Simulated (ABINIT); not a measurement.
Two runs on BaTiO3 (R3m).

The structure is trigonal, space group R3m (No. 160). Conventional cell: a = 5.655 Å, b = 5.655 Å, c = 6.955 Å, α = 90.00°, β = 90.00°, γ = 120.00°. Nearest to Ba lie 12 O at 2.79 to 2.89 Å. Nearest to Ti lie 6 O at 1.87 to 2.14 Å. O has 2 Ti at 1.87 to 2.14 Å and 4 Ba at 2.79 to 2.89 Å nearest. Farther neighbours and most contacts between anions are not listed.

```xyz
5
Lattice="2.8274 1.6324 2.3184 -2.8274 1.6324 2.3184 0.0000 -3.2648 2.3184" Properties=species:S:1:pos:R:3 pbc="T T T"
Ba    0.0000    0.0000    0.0000
Ti    0.0000    0.0000    3.3698
O     0.0000    1.6033    2.3988
O    -1.3885   -0.8017    2.3988
O     1.3885   -0.8017    2.3988
```

The cell and positions come from the Crystallography Open Database and are kept as given unless a step says otherwise. Spin-orbit coupling is left out unless a run names it.

The first (ABINIT, G0W0 on LDA, norm-conserving files, 2×2×2 mesh, 120 bands, screening to 106.1 eV, Godby-Needs plasmon pole) moved the gap on the mesh from 2.35 eV to 4.13 eV.

What gap does the second give (ABINIT, G0W0 on LDA, norm-conserving files, 2×2×2 mesh, 120 bands, screening to 106.1 eV, contour deformation)?

4.10 eV, that is −0.03 eV from the first. These two treatments agree here; that need not hold for other pole counts or grids.

The 2×2×2 mesh is coarse for this cell, which bears on the long-range parts of exchange and screening.

The many-body steps are scalar-relativistic: spin-orbit coupling is not in them.

Wall times in the study that this comes from, which may hold more runs than are used here (ABINIT, LDA, BaTiO3, 5 atoms, cutoff 38 Ha), all on 4 MPI ranks of Arm Neoverse V2, shared host:

| run | k-mesh | bands | screening cutoff | frequencies | wall time |
| --- | --- | --- | --- | --- | --- |
| SCF | 6×6×6 | – | – | – | 48 s |
| states at fixed density | 2×2×2 | 132 | – | – | 22 s |
| screening | 2×2×2 | 120 | 3.9 Ha | plasmon pole | 10 s |
| G0W0 self-energy | 2×2×2 | 120 | 3.9 Ha | plasmon pole | 15 s |
| screening | 2×2×2 | 120 | 3.9 Ha | – | 12 s |
| G0W0 self-energy | 2×2×2 | 120 | 3.9 Ha | contour deformation | 11 s |

Each time is that of one step. Some steps read the files of earlier runs, which need not all be listed here.

[Paths, hosts, dates, memory and timing lines, banners, echoed tables and standing remarks are left out of the program output.]

[Logs are printed without paths, hosts, clocks, repeated set-up lines and the standing remarks that a program may print on its own settings, such as how far it seeks lower states.]

[Runs of the session that timed out or met a known fault of the program may be left out.]

[Hosts, paths, dates, database ids (printed as entryN), source tags and the programs' standing remarks are cut or masked in the printed files.]

[G0W0 gaps are taken among the corrected bands and points alone; a level outside them can change the order at an edge.]

[Where the unnamed code stands beside ABINIT at settings called matched, ABINIT's density can come from a denser mesh and the files from another edition; pairs whose starting gaps differed by over 0.03 eV were left out, so agreement reads better than it is.]
